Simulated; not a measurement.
# Where O_i (6-fold void) puts its levels in the gap of ZrO2 (P2_1/c)

Wanted: the transition levels of a self-interstitial in ZrO2 (P2_1/c), from a cell of 96 host atoms with 1 O put in.

Method: place-levels on r2SCAN runs: charge-transition levels and formation energies with image-charge correction and potential alignment at the atomic sites; PAW set soft_1.

## (1) The structure

The cell holds 97 atoms: 32 Zr and 65 O. Cell: a = 10.304 Å, b = 10.454 Å, c = 10.658 Å, α = 90.0°, β = 99.4°, γ = 90.0°. It derives from ZrO2 (space group P2_1/c). Nearest the centre at fractional (0.042, 0.491, 0.255): O97 at 0.00 Å, Zr28 at 2.04 Å, O59 at 2.04 Å, O30 at 2.04 Å, O29 at 2.04 Å, O60 at 2.07 Å, O8 at 2.25 Å, Zr49 at 2.57 Å.

Screening for the image-charge correction: ε∞ = principal values (4.99, 5.46, 5.48), ε0 = principal values (17.55, 22.75, 24.92), computed on the host (DFPT, PBEsol, on the r2SCAN cell), and a cell off the functional's own equilibrium shifts the ionic part.

The cell's shortest repeat is 10.3 Å.

## (2) What was run first

Levels follow from differences of total energies between charge states, each relaxed by itself.

Each atom starts 0.05 Å or so off its site in a random direction. Forces are taken at one point at (¼, ¼, ¼). The cell holds 2 electrons more than the neutral one, with a uniform background that keeps it neutral on the whole.

The sampling was tested on the host first: at the k-points planned (1x1x1 shifted 0.25 0.25 0.25) its energy lies 0.000 eV an atom from the dense-mesh value, under the bound of 0.02 eV set for this test; that bounds the host's error, not the defect's.

One of the inputs; charge, spin and start change from state to state.

qm2.relax/input.yaml reads:

```yaml
crystal:
  lattice:
    - [5.15224347, 0.0, 0.0017641]
    - [0.0, 5.22701853, 0.0]
    - [-0.87177069, 0.0, 5.25741767]
  atoms:
    - { symbol: Zr, position: [0.72385629, 0.95788826, 0.79024022] }
    - { symbol: Zr, position: [0.72385629, 0.54211174, 0.29024022] }
    - { symbol: Zr, position: [0.27614371, 0.45788826, 0.70975978] }
    - { symbol: Zr, position: [0.27614371, 0.04211174, 0.20975978] }
    - { symbol: O, position: [0.06920478, 0.16631111, 0.84402482] }
    - { symbol: O, position: [0.06920478, 0.33368889, 0.34402482] }
    - { symbol: O, position: [0.55039683, 0.25737203, 0.02209313] }
    - { symbol: O, position: [0.44960317, 0.75737203, 0.47790687] }
    - { symbol: O, position: [0.55039683, 0.24262797, 0.52209313] }
    - { symbol: O, position: [0.44960317, 0.74262797, 0.97790687] }
    - { symbol: O, position: [0.93079522, 0.66631111, 0.65597518] }
    - { symbol: O, position: [0.93079522, 0.83368889, 0.15597518] }
  supercell: [2, 2, 2]
  defects:
    - { interstitial: { symbol: O, position: [0.042245, 0.490765, 0.254874] } }
total_charge: -2
basis:
  ecutwfc: 500
  xc_grid: 2
hamiltonian:
  xc: r2scan
  pseudopotentials: { kind: paw, paw: { folder: soft_1 } }
kpoints:
  mp_grid: { grid: [1, 1, 1], shift: [0.25, 0.25, 0.25] }
scf:
  occupations: { method: fixed }
  max_iter: 60
output:
  forces: true
  charged_corrections:
    epsilon: [[5.41, 0.0, 0.17], [0.0, 5.46, 0.0], [0.17, 0.0, 5.06]]
    static_epsilon: [[24.57, 0.0, 1.56], [0.0, 22.75, 0.0], [1.56, 0.0, 17.9]]
relax:
  f_tol: 0.02
  max_steps: 80
  random_displacement: { amplitude: 0.05, seed: 2527 }
checkpoint:
  write: "../qm2.relax.run"
  compress: false
  write_wavefunctions: true
  write_every: 100000
```

Launch:

```bash
dft run input.yaml --threads 32 --pin off --max-ram 56524MiB --backend cuda --events-out ev --progress --plain --runs-dir out --max-vram 78GiB
```

Defect states can disperse in a cell of this size, so the energy is taken again at a 2×2×2 shifted mesh, on the relaxed structure.

The run of this state that the levels use, under r2SCAN:

qm2.point/input.yaml reads:

```yaml
crystal:
  checkpoint: "../qm2.relax.run"
  host: checkpoint
total_charge: -2
basis:
  ecutwfc: 500
  xc_grid: 2
hamiltonian:
  xc: r2scan
  pseudopotentials: { kind: paw, paw: { folder: soft_1 } }
kpoints:
  mp_grid: { grid: [2, 2, 2], shift: [0.5, 0.5, 0.5] }
scf:
  occupations: { method: fermi_dirac, width: 0.01 }
  max_iter: 60
output:
  forces: true
  eigenvalues: true
  charged_corrections:
    epsilon: [[5.41, 0.0, 0.17], [0.0, 5.46, 0.0], [0.17, 0.0, 5.06]]
    static_epsilon: [[24.57, 0.0, 1.56], [0.0, 22.75, 0.0], [1.56, 0.0, 17.9]]
    defect_position: [0.042245, 0.490765, 0.254874]
  eigenstates: { localisation: true }
  populations: true
  band_densities: [{ bands: [v1, v1] }, { bands: [c1, c1] }]
  write_density: true
  write_potential: true
  volumetric_format: npy
checkpoint:
  read: "../qm2.relax.run"
  write: "../qm2.point.run"
  compress: false
  write_wavefunctions: false
  write_every: 100000
```

Relaxations under r2SCAN at one point at (¼, ¼, ¼); times on 1 × NVIDIA GB200 with 32 threads of Arm Neoverse V2, shared host:

```csv
charge,moment (μB),occupations,outcome,steps,largest displacement against the far atoms (Å),time
−2,0,fixed,converged,10,1.02,14 s
−2,2,fixed,converged,16,0.69,27 s
−1,1,fixed,converged,12,0.71,18 s
0,0,fixed,converged,16,1.44,17 s
0,2,fixed,converged,6,0.44,12 s
+1,1,fixed,converged,15,0.72,26 s
```

Single points under r2SCAN at a 2×2×2 shifted mesh; times on 1 × NVIDIA GB200 with 32 threads of Arm Neoverse V2, shared host:

```csv
charge,moment (μB),occupations,outcome,time
−2,0,fermi-dirac,converged,5.5 s
−2,2,fermi-dirac,converged,13 s
−1,1,fermi-dirac,converged,11 s
0,0,fermi-dirac,converged,5.2 s
0,2,fermi-dirac,converged,12 s
+1,1,fermi-dirac,converged,11 s
```

Distances (Å) from O97 to the nearest atoms after relaxation with r2SCAN:

```
charge  moment (μB)       1.       2.       3.       4.       5.       6.
    −2            0  Zr 2.08  Zr 2.13  Zr 2.19   O 2.37   O 2.42   O 2.54
    −2            2   O 2.07  Zr 2.11  Zr 2.22   O 2.33  Zr 2.33   O 2.53
    −1            1   O 2.08  Zr 2.11  Zr 2.23  Zr 2.31   O 2.34   O 2.52
     0            0   O 1.47  Zr 2.17  Zr 2.25  Zr 2.28   O 2.45   O 2.62
     0            2   O 2.20   O 2.22   O 2.23  Zr 2.23  Zr 2.23   O 2.23
    +1            1   O 1.39  Zr 2.18   O 2.25   O 2.32   O 2.50  Zr 2.56
```

## (3) Levels against the band edges, r2SCAN

A charged cell interacts with its images and the background, and its potential has another zero than the host's. place-levels removes the first by a point-charge model, screened by the static dielectric constant since the ions have relaxed around the charge, and the second by comparing potentials at atoms far from the defect.

The host is a run of the defect-free crystal in the same cutoffs, grids and k-points, so that basis and sampling errors cancel in part in the differences. The host is run in a cell of 12 atoms on a matching mesh. Its band edges are searched through the zone by a band path, so the gap is smaller than, or equal to, that on the mesh. Chemical potentials are energies per atom of O (O2 molecule), run with the same functional and cutoff.

levels.point.yaml reads:

```yaml
host:
  run: host.point.run
states: [qm2.point.run, qm2_M2.point.run, qm1_M1.point.run, q0.point.run, q0_M2.point.run, qp1_M1.point.run]
geometry_from:
  qm2.point.run: qm2.relax.run
  qm2_M2.point.run: qm2_M2.relax.run
  qm1_M1.point.run: qm1_M1.relax.run
  q0.point.run: q0.relax.run
  q0_M2.point.run: q0_M2.relax.run
  qp1_M1.point.run: qp1_M1.relax.run
  host.point.run: host.relax.run
chemical_potentials:
  O:
    energy: -565.989614
    dataset: <sha256 of the dataset>
epsilon:
  - [5.41, 0.0, 0.17]
  - [0.0, 5.46, 0.0]
  - [0.17, 0.0, 5.06]
static_epsilon:
  - [24.57, 0.0, 1.56]
  - [0.0, 22.75, 0.0]
  - [1.56, 0.0, 17.9]
vertical:
  - { from: qm2.point.run, to: qm2.point_neutral.run }
  - { from: qm2_M2.point.run, to: qm2_M2.point_neutral.run }
  - { from: qm1_M1.point.run, to: qm1_M1.point_neutral.run }
  - { from: qp1_M1.point.run, to: qp1_M1.point_neutral.run }
```

Launch:

```bash
dft place-levels levels.point.yaml -- --threads 32 --pin off --max-ram 56524MiB --backend cuda --max-vram 78GiB
```

Numbers of over 12 decimals in the logs are rounded to 6 here.

Output:

```text
[... repeated set-up lines and file paths are left out, and long positions are rounded to six places ...]
(+1/0) 0.370 eV above the valence edge, 3.788 eV under the conduction edge
(0/-1) 2.004 eV above the valence edge, 2.155 eV under the conduction edge; not on the lower envelope
(-1/-2) 1.233 eV above the valence edge, 2.925 eV under the conduction edge; not on the lower envelope
(0/-2) 1.619 eV above the valence edge, 2.540 eV under the conduction edge: charges between them are lowest nowhere
formation energy of charge +1: +1.082 eV with the Fermi level at the valence edge
formation energy of charge 0: +1.453 eV with the Fermi level at the valence edge
formation energy of charge -1: +3.456 eV with the Fermi level at the valence edge
formation energy of charge -2: +4.690 eV with the Fermi level at the valence edge
vertical -2 to 0: no energy, since no alignment is typed
  the change from vertical[0].from (qm2.point.run) to vertical[0].to (qm2.point_neutral.run): by its potential at epsilon [[5.41, 0, 0.17], [0, 5.46, 0], [0.17, 0, 5.06]] it stands at 0.066 0.598 0.309, with an rms radius of about 5.1 Å (3.0 2.8 2.9 Å across [...]
vertical -2 to 0: no energy, since no alignment is typed
  the change from vertical[1].from (qm2_M2.point.run) to vertical[1].to (qm2_M2.point_neutral.run): by its spins about the atoms it stands at 0.037 0.606 0.187, with an rms radius of about 3.9 Å (2.0 2.4 2.3 Å across the planes of the cell's vectors); [...]
vertical -1 to 0: no energy, since no alignment is typed
  the change from vertical[2].from (qm1_M1.point.run) to vertical[2].to (qm1_M1.point_neutral.run): by its spins about the atoms it stands at 0.036 0.598 0.225, with an rms radius of about 1.8 Å (0.7 1.3 1.0 Å across the planes of the cell's vectors); [...]
vertical +1 to 0: no energy, since no alignment is typed
  the change from vertical[3].from (qp1_M1.point.run) to vertical[3].to (qp1_M1.point_neutral.run): by its potential at epsilon [[5.41, 0, 0.17], [0, 5.46, 0], [0.17, 0, 5.06]] it stands at 0.010 0.545 0.190, with an rms radius of about 1.4 Å (0.0 0.8 1.2 Å [...]
  edges by r2scan, gap 4.159 eV; the host is sampled to repeats of 27.12 Å
  the defect's cells are sampled to repeats of 27.12 Å, like sampling
  charge +1: -171399.1986 eV with its correction of +0.157 eV, at epsilon [[24.57, 0, 1.56], [0, 22.75, 0], [1.56, 0, 17.9]], aligned at sites: +0.0662 eV, mean over 51 atomic sites at or beyond 5.15 Å from the defect at [0.0422, 0.4908, 0.2549], with [...]
  charge 0: +0.000 eV for its dipole among its images, +0.000 omitted
  charge -1: -171376.7753 eV with its correction of -0.011 eV, at epsilon [[24.57, 0, 1.56], [0, 22.75, 0], [1.56, 0, 17.9]], aligned at sites: +0.1013 eV, mean over 51 atomic sites at or beyond 5.15 Å from the defect at [0.0422, 0.4908, 0.2549], with [...]
  charge -2: -171365.5174 eV with its correction of +0.101 eV, at epsilon [[24.57, 0, 1.56], [0, 22.75, 0], [1.56, 0, 17.9]], aligned at sites: +0.1305 eV, mean over 51 atomic sites at or beyond 5.15 Å from the defect at [0.0422, 0.4908, 0.2549], with [...]
  charge 0: states[4] (q0_M2.point.run) stands 1.030 eV higher, with a moment of 2.00 μB against 0.00
  charge -2: states[1] (qm2_M2.point.run) stands 3.175 eV higher, with a moment of 2.00 μB against 0.00
  of states[5] (qp1_M1.point.run): stability_check_not_made
  of states[2] (qm1_M1.point.run): its displacements don't fall off away from the defect: farther atoms stand 0.029 Å off the host's places. [...]
  of states[0] (qm2.point.run): it parts from the run at its places by a charge that spreads by about 3 Å along one vector (1.8 Å or more is wide), by its potential at epsilon [[5.41, 0, 0.17], [0, 5.46, 0], [0.17, 0, 5.06]], taken for that of held ions (one [...]
```

It took 0.61 s on 32 threads of Arm Neoverse V2, shared host.

Levels between the charges placed, in eV above the valence top:

|  | gap (eV) | (+1/0) | (0/−1) | (−1/−2) |
| --- | --- | --- | --- | --- |
| r2SCAN | 4.16 | 0.37 | 2.00 | 1.23 |

Corrections by state:

| charge | moment (μB) | image terms and alignment (eV) | band filling (eV) | ε used | over the lowest of its charge, as the program ranks them, band filling apart (eV) |
| --- | --- | --- | --- | --- | --- |
| +1 | 1.0 | 0.157 | - | principal values (17.55, 22.75, 24.92) | 0.000 |
| 0 | 0.0 | 0.000 | - | - | 0.000 |
| −1 | 1.0 | -0.011 | - | principal values (17.55, 22.75, 24.92) | 0.000 |
| −2 | 0.0 | 0.101 | - | principal values (17.55, 22.75, 24.92) | 0.000 |
| 0 | 2.0 | 0.000 | - | - | 1.030 |
| −2 | 2.0 | 0.046 | - | principal values (17.55, 22.75, 24.92) | 3.175 |

The charged structures listed were also run neutral, and place-levels reads from each pair, by the potential or the spins, how wide the charge is by which they differ; that can be the carrier of either run.

```
charge  rms radius (Å)  spread where it is widest against the cell (Å)  wide from (Å)  reading
    +1             1.4                                            1.17           1.82   narrow
    −1             1.8                                            1.33           1.81   narrow
    −2             5.1                                            3.00           1.76     wide
```

The neutral runs of these pairs need not share the spin of the lowest neutral state, and very wide values only mean spread over the cell.

From the program's caveats on the states, each cut to its opening words:

- charge +1 (1 μB), −1 (1 μB), 0 (2 μB), −2 (2 μB): flagged: stability check not made
- charge −1 (1 μB): its displacements don't fall off away from the defect: farther atoms stand 0.029 Å off the host's places
- charge −2: it parts from the run at its places by a charge that spreads by about 3 Å along one vector (1.8 Å or more is wide), by its potential at epsilon [[5.41, 0, [...]
- charge −2: its alignment with the host at atomic sites is doubtful: the mean over the far sites moves by -0.0550 eV from their farther parts to their nearer, more than [...]
- charge −2: its displacements don't fall off away from the defect: farther atoms stand 0.037 Å off the host's places
- charge −2 (2 μB): it parts from the run at its places by a charge that spreads by about 2.4 Å along one vector (1.8 Å or more is wide), by the spins about the atoms, where the [...]
- charge −2 (2 μB): its moments are held at its close (magnetization.spin_locking), by a field of 1.069 eV a Bohr magneton, and its energy and levels are of the state that this [...]

The host's formation energy from the elements is -3.743 eV per atom; it sets how far the chemical potentials can move.

Limit set by the element alone; other compounds of these elements are not counted. Chemical potentials from the elements' reference states: O 0.00 eV, Zr -11.23 eV. Formation energy by charge state (O-rich; gap 4.16 eV):

```csv
charge,at valence top (eV),at conduction bottom (eV),correction included (eV)
+1,1.08,5.24,0.16
0,1.45,1.45,0.00
−1,3.46,-0.70,-0.01
−2,4.69,-3.63,0.10
```

Fermi level (eV), lowest formation energy (eV) and a bar from the least value:
```
     0.00       1.08 ############################
     0.38       1.45 ##############################
     0.76       1.45 ##############################
     1.13       1.45 ##############################
     1.51       1.45 ##############################
     1.89       0.91 ###########################
     2.27       0.15 ######################
     2.65      -0.61 ##################
     3.03      -1.36 #############
     3.40      -2.12 #########
     3.78      -2.87 ####
     4.16      -3.63
```

Limit set by the element alone; other compounds of these elements are not counted. Chemical potentials from the elements' reference states: Zr 0.00 eV, O -5.61 eV. Formation energy by charge state (Zr-rich; gap 4.16 eV):

| charge | at valence top (eV) | at conduction bottom (eV) | correction included (eV) |
| --- | --- | --- | --- |
| +1 | 6.70 | 10.85 | 0.16 |
| 0 | 7.07 | 7.07 | 0.00 |
| −1 | 9.07 | 4.91 | -0.01 |
| −2 | 10.30 | 1.99 | 0.10 |

| Fermi level (eV) | lowest formation energy (eV) |
| --- | --- |
| 0.00 | 6.70 |
| 0.38 | 7.07 |
| 0.76 | 7.07 |
| 1.13 | 7.07 |
| 1.51 | 7.07 |
| 1.89 | 6.53 |
| 2.27 | 5.76 |
| 2.65 | 5.01 |
| 3.03 | 4.25 |
| 3.40 | 3.50 |
| 3.78 | 2.74 |
| 4.16 | 1.99 |

## (4) Effect of the sampling

The relaxations' own energies give the levels at their sampling, for comparison.

levels.relax_mesh.yaml reads:

```yaml
host:
  run: host.relax.run
states: [qm2.relax.run, qm2_M2.relax.run, qm1_M1.relax.run, q0.relax.run, q0_M2.relax.run, qp1_M1.relax.run]
chemical_potentials:
  O:
    energy: -565.989614
    dataset: <sha256 of the dataset>
```

Launch:

```bash
dft place-levels levels.relax_mesh.yaml -- --threads 32 --pin off --max-ram 56524MiB --backend cuda --max-vram 78GiB
```

Output:

```text
(+1/0) 0.371 eV above the valence edge, 3.787 eV under the conduction edge
[...]
formation energy of charge +1: +1.082 eV with the Fermi level at the valence edge
formation energy of charge 0: +1.453 eV with the Fermi level at the valence edge
formation energy of charge -1: +3.458 eV with the Fermi level at the valence edge
formation energy of charge -2: +4.690 eV with the Fermi level at the valence edge
  edges by r2scan, gap 4.159 eV; the host is sampled to repeats of 14.68 Å
[... the lines on each state left out ...]
```

Elapsed: 0.18 s, on 32 threads.

Levels between neighbouring charges, in eV above the valence top:

```
                        gap (eV)  (+1/0)  (0/−1)  (−1/−2)
one point at (¼, ¼, ¼)      4.16    0.37    2.01     1.23
  a 2×2×2 shifted mesh      4.16    0.37    2.00     1.23
```

Going from one point at (¼, ¼, ¼) to a 2×2×2 shifted mesh moves the levels that carry no band-filling term by up to 0.00 eV and formation energies against the elements by up to 0.00 eV.

## (5) Results

```
gap of the host                                                          : 4.16 eV (r2SCAN)
level (plus 1/0)                                                         : 0.37 eV above the valence top
level (0/minus 1)                                                        : 2.00 eV above the valence top, not a change between lowest states
level (minus 1/minus 2)                                                  : 1.23 eV above the valence top, not a change between lowest states
level (0/minus 2)                                                        : 1.62 eV above the valence top
lowest of the charges placed, just above the valence top (0.02 eV)       : +1
lowest of the charges placed, just below the conduction bottom (0.02 eV) : −2
lowest formation energy at mid-gap of the charges run, O-rich            : 0.53 eV
lowest formation energy at mid-gap of the charges run, Zr-rich           : 6.14 eV
```

Of the charges placed (−2, −1, 0 and +1), the lowest changes at 0.37 eV (+1/0) and 1.62 eV (0/−2) above the valence top, in a gap of 4.16 eV. (0/−2) passes over charge −1, which lies 0.39 eV above the two there; a lower structure or spin state of it, if missed, would change that. Charges above +1 and below −2 were not placed, so these runs say nothing of levels that involve them. States placed: +1 at 1 μB; 0 at 0 μB and 2 μB; −1 at 1 μB; −2 at 0 μB and 2 μB. Other spin states or structures, where not listed, weren't placed. At charge 0 the atom put in ends up to 1.4 Å from its starting place, so the name tells the start alone and the levels can join different sites. Going from one point at (¼, ¼, ¼) to a 2×2×2 shifted mesh moves the levels that carry no band-filling term by up to 0.00 eV and formation energies against the elements by up to 0.00 eV. The program doubts the alignment of potentials for at least one state, a sign that the cell is small. Limits: r2SCAN makes the gap too small and tends to spread out bound carriers; where a gas molecule sets a chemical potential or the host's formation energy, its binding is uncorrected.

[Logs are printed without paths, hosts, clocks, repeated set-up lines and the standing remarks that a program may print on its own settings, such as how far it seeks lower states.]

[Hosts, paths, dates, database ids (printed as entryN), source tags and the programs' standing remarks are cut or masked in the printed files.]

[Where a table of states has a column of steps, it counts the stored structures, which are thinned; the runs took as many ionic steps or more.]

[A defect's name tells the site on which it was built; relaxed atoms can leave that site.]

[For some hosts the program warned that the k-mesh of the response run may be too coarse for force constants and the static dielectric constant; such warnings are not shown here.]
